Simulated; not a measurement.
# GaSb (F-43m): in-plane stress against strain, fitted and tested on a withheld row

The database entry behind the starting cell differs from later determinations by our own check (about 0.4 % long), so it need not match the best structure at ambient conditions.

System: GaSb (F-43m), 1 Ga and 1 Sb in the cell. From the study “GaSb (F-43m): modes against biaxial strain in the (001) plane”.

Method: DFT PBEsol, scalar-relativistic, plane waves, PAW; PAW set soft_1. Settings shared by all rows: cutoff 420 eV, 12×12×12 k-mesh, Gaussian occupations. Spin-orbit coupling is left out, which can matter for the heavy elements here. The PAW files were made for PBE; the program adapts parts of them to the functional of the run, but their partial waves stay those of PBE, an approximation that was not tested in this session. Only the zone centre was solved, so an instability at another wavevector cannot show here. The k mesh is shifted off Γ, so the gap on the mesh misses a band edge that lies there. The shift also lowers the symmetry that the program can use, which splits degenerate modes slightly; labels are left out.

Stress is positive in compression; energies are extrapolated to zero smearing, and E0 is that at rest; the edges not held and the atoms are relaxed in each cell; all runs use 12×12×12 k points and Gaussian smearing of 0.015 eV.

The table, with one value held back:

```
strain (%)  in-plane stress (GPa)
        -4                      ?
        -3                  2.839
        -2                  1.823
        -1                  0.877
         0                  0.000
         1                 -0.813
         2                 -1.563
         3                 -2.253
         4                 -2.886
```

Fit the rows given and predict the in-plane stress at strain = -4 %.

**Law.** Hooke's law makes the stress proportional to the strain at first, and higher-order elasticity bends the line, so a cubic is fitted; stress is positive in compression. In symbols, σ = c0 + c1 x + c2 x² + c3 x³, x in %, with in-plane stress in GPa.

**Fit.** Least squares on 8 rows gives c0 = -3.8095e-4, c1 = -0.84467, c2 = 0.032595 and c3 = -4.4444e-4.

```
strain (%)  computed      fit  computed − fit
        -3     2.839   2.8390          0.0000
        -2     1.823   1.8229          0.0001
        -1     0.877   0.8773         -0.0003
         0     0.000  -0.0004          0.0004
         1    -0.813  -0.8129         -0.0001
         2    -1.563  -1.5629         -0.0001
         3    -2.253  -2.2530          0.0000
         4    -2.886  -2.8860          0.0000
```

The slope at zero strain gives a biaxial modulus of −100 c1 = 84.5 GPa in the (001) plane.

**Prediction.** At strain = -4 % the law predicts 3.9283 GPa. The computed value is 3.930 GPa, 0.0017 above the prediction (under 0.1 % of it). The row lies beyond the fitted rows, so this is an extrapolation. The miss is 9.2 times the rms residual of the fit, 0.0002.

Wall times in the study that this comes from, which may hold more runs than are used here (PBEsol, GaSb, 2 atoms, k-mesh 12×12×12, cutoff 420 eV), all on 4 threads of Intel Xeon Platinum 8581C at 2.10GHz (Emerald Rapids), shared host:

| run | runs | wall time |
| --- | --- | --- |
| cell relaxation | 10 | 5.8 to 30 s each |
| DFPT phonons | 9 | 23 to 67 s each |

[Logs are printed without paths, hosts, clocks, repeated set-up lines and the standing remarks that a program may print on its own settings, such as how far it seeks lower states.]

[Hosts, paths, dates, database ids (printed as entryN), source tags and the programs' standing remarks are cut or masked in the printed files.]
